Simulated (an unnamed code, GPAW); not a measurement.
**Accuracy in the optics of HfS2 (model structure)**

Aim: to see which settings the spectrum of HfS2 (model structure) depends on. The structure is a model built here, which may or may not match a known phase. The cell is first relaxed with the unnamed code.

Calculated with GPAW 26.7.0; DFT, revPBE, plane-wave PAW (GPAW data sets), scalar-relativistic, RPA, optical limit.

### Step 1. Starting point

The cell holds 3 atoms: 1 Hf and 2 S. Its edges and angles: a = 3.536 Å, b = 3.536 Å, c = 29.703 Å, α = 90.0°, β = 90.0°, γ = 120.0°. All Ti replaced by Hf in a single layer of TiS2. Vacuum lies along c. The height across the vacuum is the one that the program set for its solve, not the one typed.

### Step 2. Relaxation

Spectra hang on bond lengths, so the cell is first brought to its minimum.

This step: DFT, revPBE, plane-wave PAW, default files, scalar-relativistic, relaxation (unnamed code).

input.yaml reads:

```yaml
crystal:
  lattice:
    - [3.5364918917, 2.9e-09, 0.0]
    - [-1.7682459484, 3.0626918171, 0.0]
    - [0.0, 0.0, 18.8475]
  atoms:
    - { symbol: Hf, position: [0.0, 0.0, 0.5] }
    - { symbol: S, position: [0.3333333333, 0.6666666667, 0.42170327] }
    - { symbol: S, position: [0.6666666667, 0.3333333333, 0.57829673] }
  periodic: [true, true, false]
kpoints:
  mp_grid: { grid: [7, 7, 1] }
scf:
  occupations: { method: fermi_dirac, width: 0.05 }
hamiltonian:
  xc: revpbe
output:
  forces: true
  stress: true
relax:
  f_tol: 0.02
  max_steps: 50
  cell: {}
```

On the command line:

```console
dft run input.yaml --threads 1 --pin off --max-ram 4096MiB --backend cpu --events-out ev --progress --plain --runs-dir out
```

Numbers of over 12 decimals in the logs are rounded to 6 here.

What it wrote:

```text
[...]
F+E_penalty+E_count = -17544.10484042 eV   max|allowed force component| = 8.569e-4 eV/Å   (the final SCF, on the basis selected at the relaxed cell)
  cell:  # Å, volume = 348.4471 Å³
    - [3.680480, 3.0412224492040355e-9, 0]
    - [-1.840240, 3.187389, 0]
    - [0, 0, 29.702790]
  atoms:
    - { symbol: Hf, position: [0, 0, 0.317268] }
    - { symbol: S, position: [0.333333, 0.666667, 0.268578] }
    - { symbol: S, position: [0.666667, 0.333333, 0.365958] }
[key lines of the parts left out:]
SCF converged after 7 iterations
Free energy (F): -17544.104840 eV
Fermi energy:    -5.695390 eV
P = ½ c Tr σ = -0.0063 N/m
```

Elapsed: 19 s, on 1 thread of Intel Xeon Platinum 8488C (Sapphire Rapids), shared host; peak memory 0.55 GiB.

With the open boundary the program solves in a cell lengthened to 29.7 Å along the normal; volumes below are of that cell.

The steps of the relaxation:

| step | energy less that of the first step (eV) | largest force component (eV/Å) | volume (Å³) |
| --- | --- | --- | --- |
| 1 | 0.0000 | 0.4326 | 321.72 |
| 2 | -0.1247 | 0.0840 | 348.92 |
| 3 | -0.1249 | 0.0655 | 349.21 |
| 4 | -0.1254 | 0.0003 | 348.45 |
| 5* | -0.1263 | 0.0009 | 348.45 |

Relaxation steps marked * repeat the geometry before them on a plane-wave basis chosen anew for their cell, so energy and pressure can jump there.

The run keeps the 12 symmetry operations that it works with, so distortions that break them were not tested.

| cell as run | before | after | change |
| --- | --- | --- | --- |
| a (Å) | 3.536 | 3.680 | +4.1 % |
| b (Å) | 3.536 | 3.680 | +4.1 % |

The atoms that moved most (Å, along periodic axes as changes of fractional coordinates times the final cell, across vacuum about the mean position):

```csv
atom,dx,dy,dz,length
S3,0.000,0.000,-0.029,0.029
S2,0.000,0.000,0.029,0.029
```

Final coordinates:

```cif
data_structure
_symmetry_space_group_name_H-M 'P 1'
_symmetry_Int_Tables_number 1
_cell_length_a 3.6805
_cell_length_b 3.6805
_cell_length_c 29.7028
_cell_angle_alpha 90.000
_cell_angle_beta 90.000
_cell_angle_gamma 120.000
_cell_volume 348.45
loop_
_atom_site_label
_atom_site_type_symbol
_atom_site_fract_x
_atom_site_fract_y
_atom_site_fract_z
_atom_site_occupancy
Hf1 Hf 0.00000 0.00000 0.31727 1
S2 S 0.33333 0.66667 0.26858 1
S3 S 0.66667 0.33333 0.36596 1
```

The relaxation ends with a largest force component of 8.6e-4 eV/Å.

### Step 3. Ground state

First the ground state: is it a metal or has it a gap?

This step: DFT, revPBE, plane-wave PAW (GPAW data sets), scalar-relativistic, ground state (GPAW 26.7.0).

The cell differs from the one that the last finished run ended in (c 29.703 → 18.848 Å).

gs.py reads:

```python
from ase import Atoms
from ase.dft.bandgap import bandgap
from gpaw import GPAW, PW, FermiDirac

atoms = Atoms(['Hf', 'S', 'S'],
              cell=[[3.680480265579, 0.000000003001, 0.000000000000],
                    [-1.840240135388, 3.187389406618, 0.000000000000],
                    [0.000000000000, 0.000000000000, 18.847500000000]],
              scaled_positions=[[0.000000000000, 0.000000000000, 0.500000000000],
                                [0.333333333333, 0.666666666667, 0.423266946100],
                                [0.666666666667, 0.333333333333, 0.576733053900]],
              pbc=[True, True, False])
atoms.calc = GPAW(mode=PW(450), xc='revPBE', kpts={'size': (7, 7, 1), 'gamma': True},
                  occupations=FermiDirac(0.05), maxiter=150, txt='gs.txt')
print('energy (eV)', atoms.get_potential_energy())
print('Fermi level (eV)', atoms.calc.get_fermi_level())
print('valence electrons', atoms.calc.get_number_of_electrons())
print('gap (eV)', bandgap(atoms.calc, output=None)[0])
print('direct gap (eV)', bandgap(atoms.calc, direct=True, output=None)[0])
atoms.calc.write('gs.gpw')
```

On the command line:

```console
OMP_NUM_THREADS=1 python gs.py
```

What it wrote:

```text
__  _  _
 | _ |_)|_||  |
 |__||  | ||/\| - 26.7.0

Versions:
  Python: 3.12.14
  ASE:    3.29.0
  Numpy:  2.5.5
  Scipy:  1.18.1
  Libxc:  7.0.0

Input parameters:
  mode=PW(ecut=450.000000),
  kpts=MonkhorstPack(size=(7, 7, 1), gamma=True),
  maxiter=150,
  occupations=Occupations(name='fermi-dirac', width=0.05, fixmagmom=False),
  xc=XC(name='revPBE')

Diagonalizing LCAO Hamiltonian
Converting LCAO to pw mode

[...]
|         17 |         2.804 |     0.000 |
|         18 |         3.212 |     0.000 |

Gap: 1.453 eV
Transition (v -> c):
  (s=0, k=0, n=11, [0.00, 0.00, 0.00]) -> (s=0, k=5, n=12, [0.43, 0.00, 0.00])
Direct/indirect transitions are different
Direct gap: 2.131 eV
Transition at: (s=0, k=0, n=11, [0.00, 0.00, 0.00])
vacuum-level: 3.526  # V

--- standard output ---
energy (eV) -19.615133
Fermi level (eV) -2.181241
valence electrons 24.0
gap (eV) 1.452665
direct gap (eV) 2.130502
[key lines of the parts left out:]
Converged in 14 steps
Free energy:     -19.615133
dipole moment: (-6.682676, -11.574735, -0.000075)  # |e|*Ang
```

Numbers from this step:

| Property | Result |
| --- | --- |
| energy | -19.62 eV |
| Fermi energy | -2.181 eV |
| gap on the k-mesh | 1.453 eV |
| direct gap on the mesh | 2.131 eV |
| electrons | 24 |

There is a gap, 1.45 eV on this mesh (points off the mesh can give less), so no carriers' term is needed.

### Step 4. Bands for the response

At the fixed density, many empty bands are solved on the mesh of the response, since the spectrum sums over them.

This step: DFT, revPBE, plane-wave PAW (GPAW data sets), scalar-relativistic, bands at fixed density (GPAW 26.7.0).

nscf.py reads:

```python
from ase.dft.bandgap import bandgap
from gpaw import GPAW, FermiDirac

calc = GPAW('gs.gpw').fixed_density(kpts={'size': (18, 18, 1), 'gamma': True}, nbands=55, convergence={'bands': 49},
                                    occupations=FermiDirac(0.001), txt='nscf.txt')
print('gap (eV)', bandgap(calc, output=None)[0])
print('direct gap (eV)', bandgap(calc, direct=True, output=None)[0])
print('top band over the Fermi level (eV)', min(calc.get_eigenvalues(kpt=k)[48] for k in range(len(calc.get_ibz_k_points()))) - calc.get_fermi_level())
calc.write('full.gpw', mode='all')
```

On the command line:

```console
OMP_NUM_THREADS=1 python nscf.py
```

What it wrote:

```text
Diagonalizing LCAO Hamiltonian
Converting LCAO to pw mode
convergence criteria:
- Maximum integral of absolute [eigenst]ate change: 4e-08 eV^2 / valence electron
maximum number of iterations: 150

SCF iterations
|iter     |      energy | eigst |  dens |
|iter:   1||             | +3.47 |       |
|iter:   2||             | +2.11 |       |
|iter:   3||             | +1.20 |       |
[...]
|iter:  14||             | -6.90 |       |
|iter:  15||             | -7.29 |       |
|iter:  16||             | -7.66c|       |
SCF steps: 16
  __  _  _
 | _ |_)|_||  |
 |__||  | ||/\| - 26.7.0

Versions:
  Python: 3.12.14
  ASE:    3.29.0
  Numpy:  2.5.5
  Scipy:  1.18.1
  Libxc:  7.0.0

Input parameters:
  mode=PW(ecut=450.000000),
  convergence={'bands': 49},
  gpts=array([20, 20, 96]),
  kpts=MonkhorstPack(size=(18, 18, 1), gamma=True),
  maxiter=150,
  nbands=55,
  occupations=Occupations(name='fermi-dirac', width=0.001, fixmagmom=False),
  parallel={},
  xc=XC(name='revPBE')

--- standard output ---
gap (eV) 1.421955
direct gap (eV) 2.130502
top band over the Fermi level (eV) 17.499829
```

This step gave:

```
gap on the k-mesh : 1.422 eV
```

### Step 5. Dielectric function, RPA

Local fields let the induced charge screen the field inside the cell, which as a rule lowers ε, most along directions where the density is uneven.

This step: DFT, revPBE, plane-wave PAW (GPAW data sets), scalar-relativistic, RPA, optical limit (GPAW 26.7.0).

df.py reads:

```python
from gpaw.response.df import DielectricFunction

df = DielectricFunction('full.gpw', frequencies={'type': 'nonlinear', 'domega0': 0.03, 'omega2': 8},
                        ecut=50,
                        eta=0.1,
                        nbands=49,
                        truncation='2D',
                        txt='df.txt')
for direction in ['x', 'z']:
    df.get_polarizability(xc='RPA', direction=direction, filename=f'df_{direction}.csv')
```

On the command line:

```console
OMP_NUM_THREADS=1 python df.py
```

What it wrote:

```text
Using integrator: PointIntegrator
NonLinearFrequencyDescriptor(from 0.000 to 83.625 eV, 524 points)
Nonperiodic BCs:  [False False  True]
Using integrator: PointIntegrator
NonLinearFrequencyDescriptor(from 0.000 to 83.625 eV, 524 points)
Nonperiodic BCs:  [False False  True]

Calculating chi0 body with:
    Ground state adapter containing:
    Number of spins: 1
    Number of kpoints: 324
    Number of irreducible kpoints: 37
    Number of completely occupied states: 12
    Number of partially occupied states: 12

    Linear response parametrization:
    q_c: [0.0, 0.0, 0.0]
[...]
Calculating chi0 optical extensions with:
    Ground state adapter containing:
    Number of spins: 1
    Number of kpoints: 324
    Number of irreducible kpoints: 37
    Number of completely occupied states: 12
    Number of partially occupied states: 12

    Linear response parametrization:
    Number of frequency points: 524
    Planewave cutoff: 50.0
    Number of bands: 49
    Number of planewaves: 177
    Broadening (eta): 0.1
Integrating chi0 head and wings.

Symmetries of q_c:
    Direct symmetries (Uq -> q): 12
    Indirect symmetries (TUq -> q): 0
In total 12 allowed symmetries.

37 groups of equivalent kpoints. 88.580247% reduction.

Integral kind: spectral function wings
```

Read-outs, printed or worked out from the files:

| Item | Value |
| --- | --- |
| static polarisability along x | 3.403 Å |
| strongest absorbance peak | 6.194 eV |
| peak absorbance | 14.13 % |

Values under the direct gap are tails of Lorentzian lines. Absorbance of the free sheet, E ∥ x against photon energy; read off at these points:

photon energy (eV), absorbance of the free sheet, E ∥ x (%) and a bar:
```
     0.00        0.0 
     0.50        0.0 
     1.00        0.0 
     1.50        0.2 
     2.00        0.9 ##
     2.50        8.6 ##################
     2.86       13.0 ############################
     3.00        7.7 ################
     3.50        5.6 ############
     4.00        3.2 #######
     4.50        4.9 ##########
     5.00        5.9 ############
     5.50       11.3 ########################
     5.71       11.5 ########################
     6.00       12.7 ###########################
     6.18       14.1 ##############################
     6.50       12.6 ###########################
     7.00       12.9 ###########################
     7.50        8.9 ###################
     8.00        9.3 ####################
     8.50        8.2 #################
     9.00        9.2 ###################
     9.50        8.2 #################
     9.75        9.9 #####################
    10.00        8.0 #################
    10.50        6.0 #############
    11.00        4.9 ##########
    11.50        3.5 #######
    12.00        4.0 #########
    12.50        4.9 ##########
    13.00        4.7 ##########
    13.50        5.2 ###########
    14.00        5.6 ############
    14.50        5.1 ###########
    15.00        4.9 ##########
    15.50        5.0 ###########
    16.00        4.9 ##########
    16.50        3.7 ########
    17.00        3.1 #######
```

### Step 6. Broadening, 0.3 eV

Only the lines' width or shape changes, not the transitions.

Edit df.py of step 5 so:

```diff
@@ -4,3 +4,3 @@
                         ecut=50,
-                        eta=0.1,
+                        eta=0.3,
                         nbands=49,
@@ -8,3 +8,3 @@
                         txt='df.txt')
-for direction in ['x', 'z']:
+for direction in ['x']:
     df.get_polarizability(xc='RPA', direction=direction, filename=f'df_{direction}.csv')
```

On the command line:

```console
OMP_NUM_THREADS=1 python df.py
```

What it wrote:

```text
Using integrator: PointIntegrator
NonLinearFrequencyDescriptor(from 0.000 to 83.625 eV, 524 points)
Nonperiodic BCs:  [False False  True]
Using integrator: PointIntegrator
NonLinearFrequencyDescriptor(from 0.000 to 83.625 eV, 524 points)
Nonperiodic BCs:  [False False  True]

Calculating chi0 body with:
    Ground state adapter containing:
    Number of spins: 1
    Number of kpoints: 324
    Number of irreducible kpoints: 37
    Number of completely occupied states: 12
    Number of partially occupied states: 12

    Linear response parametrization:
    q_c: [0.0, 0.0, 0.0]
[...]
Calculating chi0 optical extensions with:
    Ground state adapter containing:
    Number of spins: 1
    Number of kpoints: 324
    Number of irreducible kpoints: 37
    Number of completely occupied states: 12
    Number of partially occupied states: 12

    Linear response parametrization:
    Number of frequency points: 524
    Planewave cutoff: 50.0
    Number of bands: 49
    Number of planewaves: 177
    Broadening (eta): 0.3
Integrating chi0 head and wings.

Symmetries of q_c:
    Direct symmetries (Uq -> q): 12
    Indirect symmetries (TUq -> q): 0
In total 12 allowed symmetries.

37 groups of equivalent kpoints. 88.580247% reduction.

Integral kind: spectral function wings
```

Read-outs, printed or worked out from the files:

```
static polarisability along x : 3.382 Å
strongest absorbance peak     : 6.245 eV
peak absorbance               : 12.08 %
```

The runs together. Absorbance of the free sheet against photon energy; read off at these points:

```csv
photon energy (eV),base run (%),"broadening, 0.3 eV (%)"
0.00,0,0
0.50,0.00903,0.0265
1.00,0.0446,0.129
1.50,0.157,0.437
2.00,0.889,1.72
2.50,8.61,6.33
2.82,12.6,8.19
2.86,13.0,8.12
3.00,7.68,7.23
3.50,5.61,4.93
4.00,3.18,3.92
4.50,4.89,4.79
5.00,5.85,6.66
5.50,11.3,9.98
5.71,11.5,10.5
6.00,12.7,11.5
6.18,14.1,12.0
6.23,14.1,12.1
6.50,12.6,11.8
7.00,12.9,11.6
7.50,8.91,9.63
8.00,9.31,9.04
8.50,8.24,8.62
9.00,9.17,8.78
9.50,8.16,8.42
9.75,9.88,8.54
10.00,8.03,7.95
10.50,6.01,6.28
11.00,4.87,5.07
11.50,3.49,4.29
12.00,4.01,4.41
12.50,4.85,4.77
13.00,4.65,4.98
13.50,5.24,5.30
14.00,5.56,5.34
14.50,5.08,5.05
15.00,4.90,4.90
15.50,5.01,4.90
16.00,4.91,4.56
16.50,3.72,3.90
17.00,3.13,3.54
```

The static polarisability goes from 3.40 to 3.38 Å and the strongest peak goes from 6.19 to 6.25 eV.

### Step 7. Tetrahedron sum

Tetrahedron integration interpolates energies linearly between mesh points.

Edit df.py of step 6 so:

```diff
@@ -4,5 +4,6 @@
                         ecut=50,
-                        eta=0.3,
+                        eta=0.1,
                         nbands=49,
                         truncation='2D',
+                        integrationmode='tetrahedron integration',
                         txt='df.txt')
```

On the command line:

```console
OMP_NUM_THREADS=1 python df.py
```

What it wrote:

```text
Using integrator: TetrahedronIntegrator
NonLinearFrequencyDescriptor(from 0.000 to 83.625 eV, 524 points)
Nonperiodic BCs:  [False False  True]
Using integrator: TetrahedronIntegrator
NonLinearFrequencyDescriptor(from 0.000 to 83.625 eV, 524 points)
Nonperiodic BCs:  [False False  True]

Calculating chi0 body with:
    Ground state adapter containing:
    Number of spins: 1
    Number of kpoints: 324
    Number of irreducible kpoints: 37
    Number of completely occupied states: 12
    Number of partially occupied states: 12

    Linear response parametrization:
[...]
37 groups of equivalent kpoints. 88.580247% reduction.

Calculating chi0 optical extensions with:
    Ground state adapter containing:
    Number of spins: 1
    Number of kpoints: 324
    Number of irreducible kpoints: 37
    Number of completely occupied states: 12
    Number of partially occupied states: 12

    Linear response parametrization:
    Number of frequency points: 524
    Planewave cutoff: 50.0
    Number of bands: 49
    Number of planewaves: 177
    Broadening (eta): 0.1
Integrating chi0 head and wings.

Symmetries of q_c:
    Direct symmetries (Uq -> q): 12
    Indirect symmetries (TUq -> q): 0
In total 12 allowed symmetries.

37 groups of equivalent kpoints. 88.580247% reduction.
```

Read-outs, printed or worked out from the files:

* static polarisability along x: 3.194 Å
* strongest absorbance peak: 6.241 eV
* peak absorbance: 14.73 %

The tetrahedron sum gives smoother curves; where it departs from the point sum, at least one of the two isn't converged on this mesh.

[end of part 1 of 2]

[Machine, clock and banner lines and Python warnings are left out of the logs.]

[Logs are printed without paths, hosts, clocks, repeated set-up lines and the standing remarks that a program may print on its own settings, such as how far it seeks lower states.]

[Hosts, paths, dates, database ids (printed as entryN), source tags and the programs' standing remarks are cut or masked in the printed files.]
